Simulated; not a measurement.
# Band gap of GaCuSe2 (I-42d) from density functionals to GW

Aim: the gap of GaCuSe2 (I-42d) at several levels of theory on one structure, with the time that each takes.

Method: density functionals, hybrids and G0W0, plane waves, PAW.

**Experimental background.**

- Gap 1.7 eV: thermal gap from Hall coefficient in intrinsic region, perpendicular to c; temperature-dependent Hall effect; bulk crystal (n-type Bridgman-grown single crystal) (“Growth and anisotropy of transport properties of CuGaSe2 single crystals”, 2018, pmc:6251020).

- Gap 1.72 eV: thermal gap from intrinsic conductivity perpendicular to c, 380-530 K; temperature-dependent electrical conductivity; bulk crystal (n-type Bridgman-grown single crystal) (“Growth and anisotropy of transport properties of CuGaSe2 single crystals”, 2018, pmc:6251020).

This is a report of a sequence of runs, with most program output left out.

In doubt: one-shot GW on d or f shells is unsure (steps 9, 10, 11), so the values of those runs are not to be relied on; masses and optical values from hybrid runs of this build are listed as unsure (step 10), which bears on the screening that GW takes from such a start.

## 1. The structure

The structure is tetragonal, space group I-42d (No. 122). Conventional cell: a = 5.619 Å, b = 5.619 Å, c = 11.026 Å, α = 90.00°, β = 90.00°, γ = 90.00°. Nearest to Ga lie 4 Se at 2.42 Å. Nearest to Cu lie 4 Se at 2.42 Å. Nearest to Se lie 2 Ga at 2.42 Å and 2 Cu at 2.42 Å. Farther neighbours and most contacts between anions are not listed.

As a file:

```cif
data_structure
_symmetry_space_group_name_H-M 'I-42d'
_symmetry_Int_Tables_number 122
_cell_length_a 5.6191
_cell_length_b 5.6191
_cell_length_c 11.0260
_cell_angle_alpha 90.000
_cell_angle_beta 90.000
_cell_angle_gamma 90.000
_cell_volume 348.14
loop_
_atom_site_label
_atom_site_type_symbol
_atom_site_symmetry_multiplicity
_atom_site_Wyckoff_symbol
_atom_site_fract_x
_atom_site_fract_y
_atom_site_fract_z
_atom_site_occupancy
Ga1 Ga 4 b 0.50000 0.50000 0.00000 1
Cu1 Cu 4 a 0.00000 0.00000 0.00000 1
Se1 Se 8 d 0.25062 0.25000 0.12500 1
```

The cell and positions come from the Crystallography Open Database and are kept as given unless a step says otherwise.

## 2. LDA on the 6×6×6 mesh

This step: DFT, LDA, plane waves, PAW; PAW set soft_1.

The input, input.yaml:

```yaml
crystal:
  lattice:
    - [-2.80955, 2.80955, 5.513]
    - [2.80955, -2.80955, 5.513]
    - [2.80955, 2.80955, -5.513]
  atoms:
    - { symbol: Ga, position: [0.5, 0.5, 0.0] }
    - { symbol: Ga, position: [0.25, 0.75, 0.5] }
    - { symbol: Cu, position: [0.0, 0.0, 0.0] }
    - { symbol: Cu, position: [0.75, 0.25, 0.5] }
    - { symbol: Se, position: [0.375, 0.37562, 0.50062] }
    - { symbol: Se, position: [0.62438, 0.125, 0.99938] }
    - { symbol: Se, position: [0.875, 0.87438, 0.49938] }
    - { symbol: Se, position: [0.12562, 0.625, 0.00062] }
kpoints:
  mp_grid: { grid: [6, 6, 6] }
  band_path:
    path:
      - [0.0, 0.0, 0.0]
      - [0.0, 0.0, 0.5]
      - [0.25, 0.25, 0.25]
      - [0.0, 0.5, 0.0]
      - [0.5, 0.5, -0.5]
      - [0.31492883, 0.68507117, -0.31492883]
      - [-0.31492883, 0.31492883, 0.31492883]
      - [-0.12985765, 0.12985765, 0.5]
    npoints: 1
hamiltonian:
  xc: lda
  pseudopotentials: { kind: paw, paw: { folder: soft_1 }, xc_functional: pbe }
scf:
  occupations: { method: fixed }
  n_extra_bands: 6
output:
  eigenvalues: true
  forces: true
  stress: true
```

Run with:

```console
dft run input.yaml --threads 24 --pin off --max-ram 110592MiB --backend cuda --events-out ev --progress --plain --runs-dir out --devices 1 --max-vram 157GiB
```

It took 2.2 s on 1 × NVIDIA GB200 with 24 threads of Arm Neoverse V2, shared host; peak memory 1 GiB.

Numbers from this step:

| Quantity | Value |
| --- | --- |
| pressure | -2.983 GPa |
| gap | 0.07925 eV |
| valence top at | Γ |
| conduction bottom at | Γ |
| least direct gap | 0.07925 eV |

The gap is direct, at Γ.

## 3. PBE on the 6×6×6 mesh

This step: DFT, PBE, plane waves, PAW; PAW set soft_1.

input.yaml, the sections that differ from step 2:

```yaml
kpoints:
  mp_grid: { grid: [6, 6, 6] }
  band_path:
    path:
      - [[0.0, 0.0, 0.0], [0.0, 0.0, 0.5], [0.25, 0.25, 0.25], [0.0, 0.5, 0.0], [0.0, 0.0, 0.0], [0.5, 0.5, -0.5], [0.31492883, 0.68507117, -0.31492883]]
      - [[-0.31492883, 0.31492883, 0.31492883], [0.0, 0.0, 0.0]]
      - [[0.0, 0.0, 0.5], [-0.12985765, 0.12985765, 0.5]]
      - [[0.5, 0.5, -0.12985765], [0.5, 0.5, -0.5]]
    npoints: 10
hamiltonian:
  xc: pbe
  pseudopotentials: { kind: paw, paw: { folder: soft_1 } }
scf:
  occupations: { method: fermi_dirac, width: 0.02 }
  n_extra_bands: 6
# crystal, output: as in step 2
```

Wall time 2.2 s (1 × NVIDIA GB200 with 24 threads); peak memory 1.1 GiB.

Numbers from this step:

```
pressure             : 2.849 GPa
filled bands         : 64
gap                  : 0.2338 eV
valence top at       : Γ
conduction bottom at : Γ
least direct gap     : 0.2338 eV
```

The gap stands +0.15 eV against LDA.

## 4. PBE+SOC on the 6×6×6 mesh

The many-body steps leave out spin-orbit coupling, so its effect is taken from a two-component run, with twice the bands.

This step: DFT, PBE with spin-orbit coupling, plane waves, PAW; PAW set soft_1.

input.yaml, the sections that differ from step 3:

```yaml
kpoints:
  mp_grid: { grid: [6, 6, 6] }
  band_path:
    path:
      - [0.0, 0.0, 0.0]
      - [0.0, 0.0, 0.5]
      - [0.25, 0.25, 0.25]
      - [0.0, 0.5, 0.0]
      - [0.5, 0.5, -0.5]
      - [0.31492883, 0.68507117, -0.31492883]
      - [-0.31492883, 0.31492883, 0.31492883]
      - [-0.12985765, 0.12985765, 0.5]
    npoints: 1
hamiltonian:
  xc: pbe
  pseudopotentials: { kind: paw_fr, paw: { folder: soft_1 } }
scf:
  occupations: { method: fermi_dirac, width: 0.02 }
  n_extra_bands: 12
magnetization:
  noncollinear: true
  spin_orbit: true
# crystal, output: as in step 3
```

The job ended after 2.9 s (1 × NVIDIA GB200 with 24 threads; peak memory 1.6 GiB; 16 s of CPU time).

This step gave:

```yaml
pressure: 2.859 GPa
gap: 0.2018 eV
valence_top_at: Γ
conduction_bottom_at: Γ
least_direct_gap: 0.2018 eV
```

The gap stands −0.03 eV against PBE.

## 5. r2SCAN on the 6×6×6 mesh

The meta-GGA depends on the orbitals through the kinetic-energy density, which usually opens the gap somewhat.

This step: DFT, r2SCAN, plane waves, PAW; PAW set soft_1.

input.yaml: that of step 4 with these lines changed.

```diff
@@ -28,10 +28,7 @@
 hamiltonian:
-  xc: pbe
-  pseudopotentials: { kind: paw_fr, paw: { folder: soft_1 } }
+  xc: r2scan
+  pseudopotentials: { kind: paw, paw: { folder: soft_1 } }
 scf:
-  occupations: { method: fermi_dirac, width: 0.02 }
-  n_extra_bands: 12
-magnetization:
-  noncollinear: true
-  spin_orbit: true
+  occupations: { method: fixed }
+  n_extra_bands: 6
 output:
```

Elapsed: 2.6 s, on 1 × NVIDIA GB200 with 24 threads; peak memory 1.3 GiB.

This step gave:

```
pressure             : 0.3141 GPa
gap                  : 0.6336 eV
valence top at       : Γ
conduction bottom at : Γ
least direct gap     : 0.6336 eV
```

The gap stands +0.55 eV against LDA.

## 6. HSE06 on the 4×4×4 mesh

The screened hybrid is the usual rung above semilocal functionals: a quarter of exact exchange, cut off beyond a few ångström.

This step: DFT, HSE06, plane waves, PAW; PAW set soft_1.

input.yaml: that of step 5 with these lines changed.

```diff
@@ -15,3 +15,3 @@
 kpoints:
-  mp_grid: { grid: [6, 6, 6] }
+  mp_grid: { grid: [4, 4, 4] }
   band_path:
@@ -28,3 +28,3 @@
 hamiltonian:
-  xc: r2scan
+  xc: hse06
   pseudopotentials: { kind: paw, paw: { folder: soft_1 } }
@@ -35,3 +35 @@
   eigenvalues: true
-  forces: true
-  stress: true
```

Run time: 9.7 s. Hardware: 1 × NVIDIA GB200 with 24 threads; peak memory 1.9 GiB.

Numbers from this step:

```yaml
gap: 1.430 eV
valence_top_at: Γ
conduction_bottom_at: Γ
least_direct_gap: 1.430 eV
```

The gap stands +1.35 eV against LDA.

## 7. PBE0 on the 4×4×4 mesh

PBE0 keeps its quarter of exact exchange at all distances, which suits crystals with ε∞ near 4 best.

This step: DFT, PBE0, plane waves, PAW; PAW set soft_1.

input.yaml: that of step 6 with these lines changed.

```diff
@@ -28,3 +28,3 @@
 hamiltonian:
-  xc: hse06
+  xc: pbe0
   pseudopotentials: { kind: paw, paw: { folder: soft_1 } }
```

It took 10 s on 1 × NVIDIA GB200 with 24 threads; peak memory 1.9 GiB; 1.8 min of CPU time.

Numbers from this step:

```
gap                  : 2.050 eV
valence top at       : Γ
conduction bottom at : Γ
least direct gap     : 2.050 eV
```

The gap stands +1.97 eV against LDA.

## 8. DDH-PBE0 on the 4×4×4 mesh

Here the share of exact exchange is set once to one over ε∞ of the semilocal ground state, the screening that GW applies at long range.

This step: DFT, dielectric-dependent PBE0 (fraction 1/eps_inf of PBE), plane waves, PAW; PAW set soft_1.

input.yaml: that of step 7 with these lines changed.

```diff
@@ -14,2 +14,3 @@
     - { symbol: Se, position: [0.12562, 0.625, 0.00062] }
+  host: atoms
 kpoints:
@@ -28,3 +29,6 @@
 hamiltonian:
-  xc: pbe0
+  xc:
+    exchange: pbe
+    correlation: pbe
+    exx: { coeff: inverse_dielectric }
   pseudopotentials: { kind: paw, paw: { folder: soft_1 } }
```

Elapsed: 31 s, on 1 × NVIDIA GB200 with 24 threads; peak memory 15 GiB.

Numbers from this step:

```yaml
gap: 0.8278 eV
valence_top_at: Γ
conduction_bottom_at: Γ
least_direct_gap: 0.8278 eV
exact_exchange_fraction: 0.08613
```

The gap stands +0.75 eV against LDA; the share of exchange is 0.086, one over an ε∞ of 11.6.

## 9. G0W0@PBE, 4×4×4 mesh, 954 empty bands, screening to 180 eV, PAW set soft_1 files

Now the one-shot GW correction: screening in the RPA, then the self-energy of the levels asked for. This step takes PAW set soft_1 files.

This step: G0W0 on PBE, plane waves, PAW; PAW set soft_1.

The input, input.yaml:

```yaml
crystal:
  lattice:
    - [-2.80955, 2.80955, 5.513]
    - [2.80955, -2.80955, 5.513]
    - [2.80955, 2.80955, -5.513]
  atoms:
    - { symbol: Ga, position: [0.5, 0.5, 0.0] }
    - { symbol: Ga, position: [0.25, 0.75, 0.5] }
    - { symbol: Cu, position: [0.0, 0.0, 0.0] }
    - { symbol: Cu, position: [0.75, 0.25, 0.5] }
    - { symbol: Se, position: [0.375, 0.37562, 0.50062] }
    - { symbol: Se, position: [0.62438, 0.125, 0.99938] }
    - { symbol: Se, position: [0.875, 0.87438, 0.49938] }
    - { symbol: Se, position: [0.12562, 0.625, 0.00062] }
kpoints:
  mp_grid: { grid: [4, 4, 4] }
hamiltonian:
  xc: pbe
  pseudopotentials: { kind: paw, paw: { folder: soft_1 } }
scf:
  occupations: { method: fixed }
gw:
  n_empty_bands: 954
  ecut_chi: 180.0
  qp_bands: [v2, c2]
  qp_kpoints: band_edges
  screening: { model: contour_deformation }
```

It took 59 s on 1 × NVIDIA GB200 with 24 threads; peak memory 4.7 GiB.

Numbers from this step:

```yaml
bands_summed: 1018
rpa_eps_infinity_on_this_mesh_eigenvalues: 45.69, 45.69, 136.1
plane_waves_in_the_screening_matrix: 977
g0w0_gap_on_the_mesh: 0.6625 eV
k_of_the_valence_top: 0, 0, 0
k_of_the_conduction_bottom: 0, 0, 0
starting_gap_on_the_mesh: 0.2316 eV
least_direct_g0w0_gap_on_the_computed_points: 0.6625 eV
```

The gap on the mesh goes from 0.23 eV to 0.66 eV, a correction of +0.43 eV. Between the two edge states, bare exchange in place of the xc potential would open the gap by 8.64 eV, and correlation takes back 8.21 eV.

## 10. G0W0@HSE06, 4×4×4 mesh, 443 empty bands, screening to 108 eV, PAW set soft_1 files

One-shot GW remembers its start. Another functional's orbitals and levels show by how much. Bands and cutoff are not those of the step before, so part of the change comes from them.

This step: G0W0 on HSE06, plane waves, PAW; PAW set soft_1.

input.yaml: that of step 9 with these lines changed.

```diff
@@ -17,3 +17,3 @@
 hamiltonian:
-  xc: pbe
+  xc: hse06
   pseudopotentials: { kind: paw, paw: { folder: soft_1 } }
@@ -22,4 +22,4 @@
 gw:
-  n_empty_bands: 954
-  ecut_chi: 180.0
+  n_empty_bands: 443
+  ecut_chi: 108
   qp_bands: [v2, c2]
```

Wall time 39 s (1 × NVIDIA GB200 with 24 threads); peak memory 3.2 GiB.

This step gave:

- bands summed: 507
- RPA ε∞ on this mesh (eigenvalues): 6.953, 6.953, 7.112
- plane waves in the screening matrix: 445
- G0W0 gap on the mesh: 1.434 eV
- k of the valence top: 0, 0, 0
- k of the conduction bottom: 0, 0, 0
- starting gap on the mesh: 1.430 eV
- least direct G0W0 gap on the computed points: 1.434 eV

Against the run with 4×4×4 mesh, 954 empty bands, screening to 180 eV, PAW set soft_1 files on PBE, the gap moves by +0.77 eV, while the start moved by +1.20 eV.

## 11. G0W0@LDA, 4×4×4 mesh, 443 empty bands, screening to 108 eV, PAW set soft_1 files

This step: G0W0 on LDA, plane waves, PAW; PAW set soft_1.

input.yaml: that of step 10 with these lines changed.

```diff
@@ -17,4 +17,4 @@
 hamiltonian:
-  xc: hse06
-  pseudopotentials: { kind: paw, paw: { folder: soft_1 } }
+  xc: lda
+  pseudopotentials: { kind: paw, paw: { folder: soft_1 }, xc_functional: pbe }
 scf:
```

Run time: 15 s. Hardware: 1 × NVIDIA GB200 with 24 threads; peak memory 2.4 GiB; 43 s of CPU time.

This step gave:

```
bands summed                                 : 507
RPA ε∞ on this mesh (eigenvalues)            : 211.3, 211.3, 3589
plane waves in the screening matrix          : 445
G0W0 gap on the mesh                         : 0.7529 eV
k of the valence top                         : 0, 0, 0
k of the conduction bottom                   : 0, 0, 0
starting gap on the mesh                     : 0.07640 eV
least direct G0W0 gap on the computed points : 0.7529 eV
```

Against the run with 4×4×4 mesh, 443 empty bands, screening to 108 eV, PAW set soft_1 files on HSE06, the gap moves by −0.68 eV, while the start moved by −1.35 eV.

## 12. Gap and cost by level

Times are wall times on 1 × NVIDIA GB200 with 24 threads of Arm Neoverse V2, shared host, good to a factor of about two. G0W0 rows are gaps on the mesh, lowered by the amount that the mesh misses the start's edges, a rough step that assumes the same correction there, and left as they are where G0W0 moved an edge. Each GW time includes its own self-consistent start, and the row with a band path holds that path's cost.

| level | mesh | empty bands, cutoff | gap (eV) | least direct gap (eV) | time |
| --- | --- | --- | --- | --- | --- |
| LDA | 6×6×6 | - | 0.08 | 0.08 | 2.2 s |
| PBE | 6×6×6 | - | 0.23 | 0.23 | 2.2 s |
| PBE+SOC | 6×6×6 | - | 0.20 | 0.20 | 2.9 s |
| r2SCAN | 6×6×6 | - | 0.63 | 0.63 | 2.6 s |
| HSE06 | 4×4×4 | - | 1.43 | 1.43 | 9.7 s |
| PBE0 | 4×4×4 | - | 2.05 | 2.05 | 10 s |
| DDH-PBE0 | 4×4×4 | - | 0.83 | 0.83 | 31 s |
| G0W0@PBE | 4×4×4 | 954, 180 eV | 0.66 | - | 59 s |
| G0W0@HSE06 | 4×4×4 | 443, 108 eV | 1.43 | - | 39 s |
| G0W0@LDA | 4×4×4 | 443, 108 eV | 0.75 | - | 15 s |

## 13. Results

```
LDA              : 0.08 eV
PBE              : 0.23 eV
PBE+SOC          : 0.20 eV
r2SCAN           : 0.63 eV
HSE06            : 1.43 eV
PBE0             : 2.05 eV
DDH-PBE0         : 0.83 eV
G0W0@PBE         : 0.66 eV (1018 bands)
G0W0@HSE06       : 1.43 eV (507 bands)
G0W0@LDA         : 0.75 eV (507 bands)
how G0W0 is read : gap on the mesh, lowered by the amount that the mesh misses the start's edges, a rough step that assumes the same correction there
known limits     : not at the basis limit; mesh may overstate the screening; screening runs away on this mesh; d shell near the gap, gap tends to lie low; no spin-orbit coupling; coarse k mesh
```

In words: No level comes within 0.25 eV of the measured gap. Of the functionals, r2SCAN lies nearest G0W0@PBE (−0.03 eV), at 0.045 times its time. The G0W0 values span 0.77 eV over their starting points, which themselves span 1.35 eV; the highest and lowest are at different counts of bands, so the spread is not like for like. The dielectric-dependent hybrid takes 0.09 of exact exchange, less than PBE0's quarter, as one over ε∞ = 11.6 from perturbation theory; the RPA value on the GW mesh is 75.8, which differs by mesh and kernel. PBE0 lies 0.62 eV above HSE06, from the long-range exchange that HSE06 screens away. Spin-orbit coupling changes the PBE gap by −0.03 eV; only rows marked SOC hold it. The G0W0 rows differ in bands and cutoff, so their differences hold a basis part of either sign. Against experiment, by G0W0@PBE: the gap of 0.66 eV lies −1.04 eV from the measured 1.7 eV (transport, 2018); the gap of 0.66 eV lies −1.06 eV from the measured 1.72 eV (transport, 2018). Against 1.71 eV, taken from the reports other than exciton lines (an optical edge can lie above the fundamental gap where that is forbidden), the errors run: G0W0@HSE06 −0.28, HSE06 −0.28, PBE0 +0.34, DDH-PBE0 −0.88, G0W0@LDA −0.96, G0W0@PBE −1.05, r2SCAN −1.08, PBE −1.48, PBE+SOC −1.51, LDA −1.63 eV. The calculation has static nuclei and no excitons; a measured gap holds zero-point and thermal motion, which mostly lowers it. Bands and cutoff are finite, so the gap is not at the basis limit. The miss can reach some tenths of an eV and take either sign; the mesh is an error of its own. The 4×4×4 mesh is coarse for this cell (its supercell is 27 Å along the shortest edge). The RPA ε∞ on it, from the PBE start, is 45.69 and 136.08; such meshes misread the long-range screening, most where the gap is narrow. For the PBE start: The RPA ε∞ on this mesh reaches over 25; with a narrow direct gap a coarse mesh can overstate it, and the correction is then too small. For the LDA start: On this mesh the RPA ε∞ passes 90, more than nearly any semiconductor shows; a coarse mesh does this where one point with a narrow direct gap carries much weight. The screening is then too strong, and the G0W0 gap should not be taken as the material's. A d shell, filled or nearly so, lies near the gap. One-shot GW converges very slowly in bands there, not always from below, and on a semilocal start the gap tends to come out low; starts rich in exact exchange can overshoot instead.

[Paths, hosts, dates, memory and timing lines, banners, echoed tables and standing remarks are left out of the program output.]

[Logs are printed without paths, hosts, clocks, repeated set-up lines and the standing remarks that a program may print on its own settings, such as how far it seeks lower states.]

[Runs of the session that timed out or met a known fault of the program may be left out.]

[Cells called generated may have been cut or substituted from an entry of the Crystallography Open Database or the Materials Project.]

[Hosts, paths, dates, database ids (printed as entryN), source tags and the programs' standing remarks are cut or masked in the printed files.]
